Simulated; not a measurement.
# HfTc (Pm-3m): heat capacity C_V against temperature, fitted and tested on a withheld row

System: HfTc (Pm-3m), 1 Hf and 1 Tc in the cell. Cell as run: a = 3.227, b = 3.227, c = 3.227 Å, angles 90.0, 90.0, 90.0°, 2 atoms. From the study “HfTc (Pm-3m): from the cell to its phonons”.

Method: DFT PBEsol, scalar-relativistic, plane waves, PAW; PAW set dft+soft_1. Settings shared by all rows: cutoff 500 eV, 16×16×16 k-mesh, 4×4×4 q-mesh, Methfessel-Paxton occupations, smearing width 0.2 eV, PAW set dft+soft 1. The phonon runs are without spin polarisation, although the cell has an odd electron count. Spin-orbit coupling is left out, which can matter for the heavy elements here. These are harmonic frequencies at zero temperature: anharmonic shifts, linewidths and thermal expansion are left out.

Harmonic thermodynamic functions per atom, from the density of states. Interpolated from a 4×4×4 q mesh.

The table, with one value held back:

```
temperature (K)  heat capacity C_V (J/mol-atom/K)
              0                              0.00
             50                              7.12
            100                             16.93
            200                             22.49
            300                             23.81
            400                                 ?
            500                             24.52
            600                             24.65
            700                             24.73
            800                             24.78
            900                             24.81
           1000                             24.84
```

Q: Fit the rows given and predict the heat capacity C_V at temperature = 400 K.

**Law.** At high temperature the harmonic heat capacity approaches 3R as C_V = 3R (1 − Θ²/20T² + b/T⁴), a parabola in 1/T², with Θ the second-moment Debye temperature. Only rows above 0.85 × 3R are used. In symbols, C_V = c0 + c1 w + c2 w², w = 10⁴/T², with heat capacity C_V in J/mol-atom/K.

**Fit.** Least squares on 8 rows gives c0 = 24.9418, c1 = -10.5294 and c2 = 2.894.

```
temperature (K)         w  computed     fit  computed − fit
            200      0.25     22.49  22.490           0.000
            300   0.11111     23.81  23.808           0.002
            500      0.04     24.52  24.525          -0.005
            600  0.027778     24.65  24.652          -0.002
            700  0.020408     24.73  24.728           0.002
            800  0.015625     24.78  24.778           0.002
            900  0.012346     24.81  24.812          -0.002
           1000      0.01     24.84  24.837           0.003
```

The intercept, 24.94, stands against 3R = 24.94 J/(mol K). From the linear term, Θ = √(−20 × 10⁴ c1 / c0) = 291 K.

**Prediction.** At temperature = 400 K, w = 0.0625, so the law predicts 24.295 J/mol-atom/K. The computed value is 24.29 J/mol-atom/K, within one unit of its last digit of the prediction. The row lies between fitted rows, so this is an interpolation. The miss is of the size of the rounding of the printed values.

Cost of the run (DFPT phonons, PBEsol, HfTc, 2 atoms, k-mesh 16×16×16, cutoff 500 eV, q-mesh 4×4×4): 20 min of wall time on 4 threads of Arm Neoverse V1, shared host.

[Logs are printed without paths, hosts, clocks, repeated set-up lines and the standing remarks that a program may print on its own settings, such as how far it seeks lower states.]

[Hosts, paths, dates, database ids (printed as entryN), source tags and the programs' standing remarks are cut or masked in the printed files.]
